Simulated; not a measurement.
# Levels of theory for the phonons of MnS (Fm-3m), part 2 of 2

Wanted: the same phonon run on MnS (Fm-3m) at several levels of theory.

DFT PBEsol, scalar-relativistic, plane waves, PAW; PAW set soft_1 (the session's first sound run).

So far, highest optical mode at the zone centre (no LO-TO term) (cm⁻¹): step 10 (phonons at this level, level PBEsol, PAW; PAW set soft 1) 294; step 12 (phonons at this level, level PBEsol+U, PAW; PAW set soft 1, U eff Mn: 3.9 eV) 288.

The database entry behind the starting cell differs from later determinations by our own check (an axis about 0.2 % short against later determinations), so it need not match the best structure at ambient conditions.

## 14. Phonons at this level, level LDA, PAW; PAW set soft 1

Input file input.yaml:

```yaml
crystal:
  lattice:
    - [2.4725117145, 0.0, -2.4725117145]
    - [2.4725117145, -2.4725117145, 0.0]
    - [-2.4514828113, -2.4514828113, -4.9239945257]
  atoms:
    - { symbol: Mn, position: [0.0, 0.5, 0.5], spin: -4.1 }
    - { symbol: Mn, position: [0.0, 0.0, 0.0], spin: 4.1 }
    - { symbol: S, position: [0.499999988, 0.250000006, 0.750000018] }
    - { symbol: S, position: [0.500000012, 0.749999994, 0.249999982] }
kpoints:
  mp_grid: { grid: [12, 12, 12] }
hamiltonian:
  xc: lda
  pseudopotentials: { kind: paw, paw: { folder: soft_1 }, xc_functional: pbe }
scf:
  occupations: { method: gaussian, width: 0.02 }
output:
  eigenvalues: true
  populations: true
magnetization:
  spin_polarized: true
phonons:
  method: dfpt
```

Run with:

```
dft run input.yaml --threads 4 --pin off --max-ram 16384MiB --backend cpu --events-out ev --progress --plain --runs-dir out
```

It took 7.7 min on 4 threads of Arm Neoverse V1, shared host; peak memory 6.3 GiB; 29 min of CPU time.

The highest optical mode at the zone centre (no LO-TO term) is 306.4 cm⁻¹, +12.2 cm⁻¹ against the base run, at a volume -5.7 % from the base. Acoustic zeros apart, the lowest mode solved is real, 88.9 cm⁻¹.

## 15. Relaxation at the next level, level PBE, PAW; PAW set soft 1

PBE is the common GGA; it tends to give cells a little large. The cell is relaxed at this level first, starting from the base cell; the level goes from PBEsol, PAW; PAW set soft_1 to PBE, PAW; PAW set soft_1.

This step: DFT PBE, scalar-relativistic, plane waves, PAW; PAW set soft_1.

Input file input.yaml:

```yaml
crystal:
  lattice:
    - [2.5261304246, 0.0, -2.5261304246]
    - [2.5261304246, -2.5261304246, 0.0]
    - [-2.4867906687, -2.4867906687, -5.0129210933]
  atoms:
    - { symbol: Mn, position: [0.0, 0.5, 0.5], spin: -4.35 }
    - { symbol: Mn, position: [0.0, 0.0, 0.0], spin: 4.35 }
    - { symbol: S, position: [0.500000034, 0.249999983, 0.7499999489] }
    - { symbol: S, position: [0.499999966, 0.750000017, 0.2500000511] }
kpoints:
  mp_grid: { grid: [12, 12, 12] }
hamiltonian:
  xc: pbe
  pseudopotentials: { kind: paw, paw: { folder: soft_1 } }
scf:
  occupations: { method: gaussian, width: 0.02 }
output:
  forces: true
  stress: true
  eigenvalues: true
  populations: true
magnetization:
  spin_polarized: true
relax:
  adjacent_minimum: "off"
  f_tol: 0.001
  max_steps: 60
  cell: { stress_tol: 0.01 }
```

Run time: 56 s. Hardware: 4 threads; peak memory 0.82 GiB; 3.7 min of CPU time.

Step by step:

```tsv
step	energy less that of the first step (eV)	largest force component (eV/Å)	pressure (GPa)	volume (Å³)
1	0.0000	0.0000	5.08	63.73
2	-0.0503	0.0000	1.63	66.26
3	-0.0561	0.0000	0.11	67.53
4	-0.0560	0.0000	0.00	67.63
5*	-0.0591	0.0000	0.00	67.63
```

Relaxation steps marked * repeat the geometry before them on a plane-wave basis chosen anew for their cell, so energy and pressure can jump there.

The run keeps the 12 symmetry operations that it works with, so distortions that break them were not tested.

```tsv
conventional cell, symmetrised	before	after	change
a (Å)	3.572	3.642	+1.9 %
b (Å)	3.572	3.642	+1.9 %
c (Å)	8.649	8.830	+2.1 %
volume (Å³/atom)	15.93	16.91	+6.1 %
```

The volume is 16.91 Å³/atom, +6.1 % against the base level.

The cell grew by 6.1 % in volume.

## 16. Phonons at this level, level PBE, PAW; PAW set soft 1

input.yaml, the sections that differ from step 15:

```yaml
crystal:
  lattice:
    - [2.5753437316, 0.0, -2.5753437316]
    - [2.5753437316, -2.5753437316, 0.0]
    - [-2.5403176486, -2.5403176486, -5.1156613802]
  atoms:
    - { symbol: Mn, position: [0.0, 0.5, 0.5], spin: -4.5 }
    - { symbol: Mn, position: [0.0, 0.0, 0.0], spin: 4.5 }
    - { symbol: S, position: [0.4999999967, 0.2500000017, 0.750000005] }
    - { symbol: S, position: [0.5000000033, 0.7499999983, 0.249999995] }
output:
  eigenvalues: true
  populations: true
phonons:
  method: dfpt
  dielectric: true
  rigid_motions: translations
# kpoints, hamiltonian, scf, magnetization: as in step 15
# relax: removed
```

It took 13 min on 4 threads; peak memory 5.5 GiB; 50 min of CPU time.

Without the LO-TO term. Patterns of degenerate modes are one choice out of their space. The modes at Γ (shares of kinetic energy by element, %):

```tsv
mode	frequency (cm⁻¹)	Mn %	S %
1	0.0	63	37
2	0.0	63	37
3	0.0	63	37
4	92.1	100	0
5	92.1	100	0
6	121.0	37	63
7	121.0	37	63
8	140.9	0	100
9	140.9	0	100
10	171.0	100	0
11	204.5	37	63
12	282.5	0	100
```

The highest optical mode at the zone centre (no LO-TO term) is 282.5 cm⁻¹, -11.6 cm⁻¹ against the base run, at a volume +6.1 % from the base. Acoustic zeros apart, the lowest mode solved is real, 92.1 cm⁻¹.

The log warns of the k mesh: “the force constants stand on the 12×12×12 k-mesh, whose period is 13.99 times the interband length at k = (0.0000, 0.0000, -0.5000) (spin ↑), direct gap 1.105 eV, under 14: take them and everything formed from them as unconverged”.

## 17. The series together

Times are for 4 threads of Arm Neoverse V1, shared host. Results by setting:

```tsv
no.	level	highest optical mode at the zone centre (no LO-TO term) (cm⁻¹)	volume per atom (Å³)	lowest optical zone-centre mode (cm⁻¹)	time	memory (GiB)
1	PBEsol, PAW; PAW set soft_1	294.2	15.93	94.98	20 min	11
2	PBEsol+U, PAW; PAW set soft_1	288.4	17.54	124.1	20 min	7.2
3	LDA, PAW; PAW set soft_1	306.4	15.02	88.86	7.7 min	6.3
4	PBE, PAW; PAW set soft_1	282.5	16.91	92.09	13 min	5.5
```

## 18. Results

```yaml
highest_optical_mode_at_the_zone_centre_no_lo_to_term_pbesol_paw_paw_set_soft_1: 294 cm⁻¹
highest_optical_mode_at_the_zone_centre_no_lo_to_term_pbesol_u_paw_paw_set_soft_1: 288 cm⁻¹
highest_optical_mode_at_the_zone_centre_no_lo_to_term_lda_paw_paw_set_soft_1: 306 cm⁻¹
highest_optical_mode_at_the_zone_centre_no_lo_to_term_pbe_paw_paw_set_soft_1: 283 cm⁻¹
```

What this shows: Across the rungs the highest optical mode at the zone centre (no LO-TO term) spans 283 cm⁻¹ (PBE, PAW; PAW set soft_1) to 306 cm⁻¹ (LDA, PAW; PAW set soft_1), a spread of 8.1 % of the base value, while the cell spans 15.02 (LDA, PAW; PAW set soft_1) to 17.54 Å³/atom (PBEsol+U, PAW; PAW set soft_1). The phonon runs cost from 29 min (LDA, PAW; PAW set soft_1) to 79 min (PBEsol, PAW; PAW set soft_1) of CPU time. The rungs differ in method, mesh or in what they compute (field response, Raman tensors), so these times are not like for like. The lowest optical mode at Γ spans 89 cm⁻¹ (LDA, PAW; PAW set soft_1) to 124 cm⁻¹ (PBEsol+U, PAW; PAW set soft_1). The gap on the mesh is under 0.05 eV for LDA, PAW; PAW set soft_1 and larger for the other rungs. With the field response the log warns that the k mesh is coarse for the force constants too, so the frequencies may not be converged. The magnetic order is imposed (antiferromagnetic, q = (0.5, 0.5, 0.5), in the reciprocal basis of the primitive cell) and the runs use its cell of 4 atoms, a multiple of the chemical cell, so that Γ here also holds zone-boundary modes of the chemical cell; it can lower the symmetry of the database entry. The magnetic state is the one that the run reached from its starting moments; a lower one was not ruled out. With no gap, or one that is small against the smearing, the frequencies hang on the k mesh and the smearing, most of all near Kohn anomalies. A semilocal functional can close a gap that the real compound would have, so the metallic treatment may be an artefact of the level. The PAW files were made for PBE and serve the other functionals too. These are harmonic frequencies at zero temperature: anharmonic shifts, linewidths and thermal expansion are left out.

[Logs are printed without paths, hosts, clocks, repeated set-up lines and the standing remarks that a program may print on its own settings, such as how far it seeks lower states.]

[Hosts, paths, dates, database ids (printed as entryN), source tags and the programs' standing remarks are cut or masked in the printed files.]
